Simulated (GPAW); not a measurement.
# GdS: which magnetic order is lowest, part 2 of 2

A self-consistent run ends on one state, which hangs on the start. Several orders of GdS are started in GPAW and their energies compared.

GPAW 26.7.0; PBE with U = 6 eV on Gd f; plane waves with GPAW's PAW setups, scalar-relativistic.

So far, largest spin moment in the augmentation sphere (μB): step 2 (start 1: ferro +) 6.98; step 3 (run 2 (antiferro q=(0,0,1/2) +-)) 7.00.

## Step 4: Run 3 (antiferro q=(0,1/2,1/2) +-)

Reversing part of the moments tests the sign of the couplings between them.

This order needs a doubled cell of 4 atoms. Its mesh is chosen so that both cells sample the same points.

File order3.py:

```python
import json
import numpy as np
from ase import Atoms
from ase.parallel import paropen, parprint
from gpaw import GPAW

atoms = Atoms(['Gd', 'Gd', 'S', 'S'],
    cell=[[0.0, 2.7955984, 2.7955984],
         [5.59119679, 0.0, 5.59119679],
         [5.59119679, 2.7955984, 2.7955984]],
    scaled_positions=[[0.0, 0.0, 0.0],
         [0.0, 0.5, 0.0],
         [0.5, 0.0, 0.5],
         [0.5, 0.5, 0.5]],
    pbc=True,
    magmoms=[7.0, -7.0, 0.0, 0.0])
atoms.calc = GPAW(mode={'name': 'pw', 'ecut': 700},
    xc='PBE',
    kpts={'size': (8, 4, 8), 'gamma': True},
    occupations={'name': 'fermi-dirac', 'width': 0.05},
    convergence={'density': 1e-05, 'energy': 1e-05},
    maxiter=200,
    setups={'Gd': ':f,6.0'},
    symmetry={'tolerance': 1e-4},
    txt='order3.txt')
e = atoms.get_potential_energy(force_consistent=True)
res = {'free_energy': e, 'energy_sigma0': atoms.get_potential_energy(), 'fermi_energy': atoms.calc.get_fermi_level()}
res['moments'] = atoms.get_magnetic_moments().tolist()
res['total'] = atoms.get_magnetic_moment()
parprint('site moments (muB):', np.round(res['moments'], 3))
parprint(f"total moment: {res['total']:.3f} muB")
parprint(f'free energy: {e:.6f} eV')
atoms.calc.write('order3.gpw')
with paropen('results.json', 'w') as f:
    json.dump(res, f)
```

The run is started by

```bash
> OMP_NUM_THREADS=1 mpirun -n 4 gpaw python order3.py > order3.log
```

The log of the run:

```text
UserWarning: The angles between your unit-cell vectors are 30.0, 54.7 and 60.0 degrees.  Results may be wrong!  Please Niggli-reduce your unit-cell so that the angles are closer to 90 degrees:

  from ase.build import niggli_reduce
  niggli_reduce(atoms)

[...]
|         21 |         7.558 |     1.000 |         7.558 |     1.000 |
|         22 |         7.558 |     1.000 |         7.558 |     1.000 |
[...]
|         29 |        11.914 |     0.000 |        11.914 |     0.000 |
|         30 |        13.135 |     0.000 |        13.135 |     0.000 |
|         31 |        13.751 |     0.000 |        13.751 |     0.000 |
|         32 |        15.151 |     0.000 |        15.151 |     0.000 |

No gap
No difference between direct/indirect transitions

[key lines of the parts left out:]
Free energy:     -43.503557
Converged in 13 steps
dipole moment: (-111.547200, -62.435096, -111.547200)  # |e|*Ang
Fermi level: 10.894
```

The program warns that the cell vectors are strongly skewed. A reduced cell would be the safer input.

Spin moment in the augmentation sphere by atom:

```
atom  spin moment in the augmentation sphere (μB)
 Gd1                                         6.97
 Gd2                                        -6.97
  S3                                         0.01
  S4                                        -0.01
```

Numbers from this step:

```
magnetization : 0 μB
final state   : antiferromagnetic
```

It lies 4.21 meV a seeded atom under the first start, and its largest moment is 6.97 μB against 6.98 μB.

## Step 5: Order 4, typed as no spin polarisation

A run without seeds gives the energy of the state without moments.

File nospin.py:

```python
import json
import numpy as np
from ase import Atoms
from ase.parallel import paropen, parprint
from gpaw import GPAW

atoms = Atoms(['Gd', 'S'],
    cell=[[0.0, 2.7955984, 2.7955984],
         [2.7955984, 0.0, 2.7955984],
         [2.7955984, 2.7955984, 0.0]],
    scaled_positions=[[0.0, 0.0, 0.0],
         [0.5, 0.5, 0.5]],
    pbc=True)
atoms.calc = GPAW(mode={'name': 'pw', 'ecut': 700},
    xc='PBE',
    kpts={'size': (8, 8, 8), 'gamma': True},
    occupations={'name': 'fermi-dirac', 'width': 0.05},
    convergence={'density': 1e-05, 'energy': 1e-05},
    maxiter=200,
    setups={'Gd': ':f,6.0'},
    symmetry={'tolerance': 1e-4},
    txt='nospin.txt')
e = atoms.get_potential_energy(force_consistent=True)
res = {'free_energy': e, 'energy_sigma0': atoms.get_potential_energy(), 'fermi_energy': atoms.calc.get_fermi_level()}
parprint(f'free energy: {e:.6f} eV')
atoms.calc.write('nospin.gpw')
with paropen('results.json', 'w') as f:
    json.dump(res, f)
```

The run is started by

```bash
> OMP_NUM_THREADS=1 mpirun -n 4 gpaw python nospin.py > nospin.log
```

The log of the run:

```text
free energy: -10.910722 eV

--- nospin.txt ---
Input parameters:
  mode=PW(ecut=700),
  convergence={'density': 1e-05, 'energy': 1e-05},
  kpts=MonkhorstPack(size=(8, 8, 8), gamma=True),
  maxiter=200,
  occupations=Occupations(name='fermi-dirac', width=0.05),
  setups={'Gd': ':f,6.0'},
  symmetry=Symmetry(tolerance=0.0001),
  xc=XC(name='PBE')

Diagonalizing LCAO Hamiltonian
Converting LCAO to pw mode

[...]
|          0 |       -31.462 |     2.000 |
|        ... |               |           |
|          4 |        -4.191 |     2.000 |
|          5 |         7.227 |     2.000 |
|          6 |         7.227 |     2.000 |
|          7 |         7.227 |     2.000 |
[...]
|         15 |        12.051 |     0.000 |
|         16 |        14.213 |     0.000 |
|         17 |        14.213 |     0.000 |
|         18 |        14.213 |     0.000 |

No gap
No difference between direct/indirect transitions

[key lines of the parts left out:]
Free energy:     -10.910722
Converged in 16 steps
dipole moment: (-30.407241, -30.407241, -30.407241)  # |e|*Ang
Fermi level: 9.724
```

This step gave:

* final state: non-magnetic (no spin polarisation)

It lies 10837 meV a seeded atom over the first start.

## Step 6: Ranking

These are free energies at a smearing of 0.05 eV, so its entropy term is in the differences. They are divided by the number of seeded atoms, so that cells of unlike size compare. Wavevectors q in the names are fractions of the reciprocal vectors of the first run's cell.

Orders:

```csv
start,final state,typed order kept,energy over the lowest (meV a seeded atom),largest site moment (μB),net moment (μB a primitive cell),mesh matched
ferro +,ferromagnetic,yes,23.17,6.985,7.212,yes
"antiferro q=(0,0,1/2) +-",antiferromagnetic,yes,0,7.001,0,yes
"antiferro q=(0,1/2,1/2) +-",antiferromagnetic,yes,18.96,6.973,0,yes
no spin polarisation,non-magnetic,-,10860,0,0,yes
```

## Step 7: Outcome

```json
{
  "lowest state found": "antiferromagnetic (typed antiferro q=(0,0,1/2) +-)",
  "largest site moment": "7.00 μB",
  "next state": "antiferromagnetic, 19.0 meV a seeded atom higher",
  "run without spin seeds, over the lowest": "10860 meV a seeded atom"
}
```

What this shows: The lowest state found is antiferromagnetic, reached from the start antiferro q=(0,0,1/2) +-, with moments up to 7.00 μB. The next state costs 19 meV a seeded atom. Under a U a spinless open shell is left with part-filled orbitals, which the U penalises, so its energy is no clean measure of what the moments gain. Only 4 starts are shown; other collinear patterns, canted and longer-period orders are not. The f shell is half filled, so the spin-only picture is fair.

[Logs and program files are shortened in this print: banners, set-up blocks, solver, clock and traceback lines can be left out without a mark of their own.]

[Logs are printed without paths, hosts, clocks, repeated set-up lines and the standing remarks that a program may print on its own settings, such as how far it seeks lower states.]

[Hosts, paths, dates, database ids (printed as entryN), source tags and the programs' standing remarks are cut or masked in the printed files.]

[Where a cell is said to come from a database of computed structures, the database is the Materials Project.]
